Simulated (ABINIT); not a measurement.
# BP: heat capacity C_V against temperature, fitted and tested on a withheld row

System: BP, 1 B and 1 P in the cell, space group F-43m. Cell as run: a = 3.215, b = 3.215, c = 3.215 Å, angles 60.0, 60.0, 60.0°, 2 atoms. From the study “BP (F-43m): from the cell to the phonon bands”.

Method: DFT PBE, scalar-relativistic, plane waves, SPMS norm-conserving pseudopotentials (ABINIT 10.8.3). Settings shared by all rows: cutoff 30 Ha, 8×8×8 k-mesh, nonlocal form spherical harmonics, fixed occupations, 4×4×4 q-mesh, DOS mesh 17×17×17. These are harmonic frequencies at zero temperature: anharmonic shifts and linewidths and thermal expansion are left out.

Harmonic thermodynamic functions per atom, summed over the density of states scaled to three modes an atom; melting is ignored.

Results; the value marked ? is withheld:

```tsv
temperature (K)	heat capacity C_V (J/mol-atom/K)
0	0.00
50	0.38
100	2.97
200	9.60
300	14.80
400	18.11
500	20.14
600	21.42
700	?
800	22.85
900	23.26
1000	23.57
```

**Question.** What heat capacity C_V should the row at temperature = 700 K hold? Fit a suitable law to the other rows.

**Law.** At high temperature the harmonic heat capacity approaches 3R as C_V = 3R (1 − Θ²/20T²), a straight line in 1/T², with Θ the second-moment Debye temperature. Only rows above 0.85 × 3R are used. In symbols, C_V = c0 + c1 (10⁴/T²), with heat capacity C_V in J/mol-atom/K.

**Fit.** Least squares on 4 rows: the means are 0.0164372 for 10⁴/T² and 22.775 for the value; the sums about the means are Sxx = 1.8745e-4 and Sxy = -0.0225295. So c1 = Sxy/Sxx = -120.19 and c0 = 22.775 − c1 × 0.0164372 = 24.7506.

```tsv
temperature (K)	10⁴/T²	computed	fit	computed − fit
600	0.027778	21.42	21.412	0.008
800	0.015625	22.85	22.873	-0.023
900	0.012346	23.26	23.267	-0.007
1000	0.01	23.57	23.549	0.021
```

The intercept, 24.75, stands against 3R = 24.94 J/(mol K). From the slope, Θ = √(−20 × 10⁴ c1 / c0) = 985 K. The 1/T⁴ term that the line leaves out flattens the slope, so this Θ is somewhat low.

**Prediction.** At temperature = 700 K, 10⁴/T² = 0.020408, so the law predicts 22.298 J/mol-atom/K. The computed value is 22.27 J/mol-atom/K, 0.028 below the prediction (0.1 % of it). The row lies between fitted rows, so this is an interpolation. The miss is 1.7 times the rms residual of the fit, 0.016.

Wall times in the study that this comes from, which may hold more runs than are used here (ABINIT, PBE, BP, 2 atoms, k-mesh 8×8×8, cutoff 30 Ha), on shared hosts:

| run | q-mesh | hardware | wall time |
| --- | --- | --- | --- |
| single point | – | 2 MPI ranks of Intel Xeon at 2.70GHz | 3.7 s |
| phonons by linear response | 4×4×4 | 2 MPI ranks of Intel Xeon at 2.70GHz | 24 min |
| phonon density of states | 4×4×4 | 1 thread of Intel Xeon at 2.70GHz | 5.7 s |

Each time is that of one step. Some steps read the files of earlier runs, which need not all be listed here.

[Host names and launcher messages were left out of these logs when they were recorded.]

[Logs are printed without paths, hosts, clocks, repeated set-up lines and the standing remarks that a program may print on its own settings, such as how far it seeks lower states.]

[Hosts, paths, dates, database ids (printed as entryN), source tags and the programs' standing remarks are cut or masked in the printed files.]
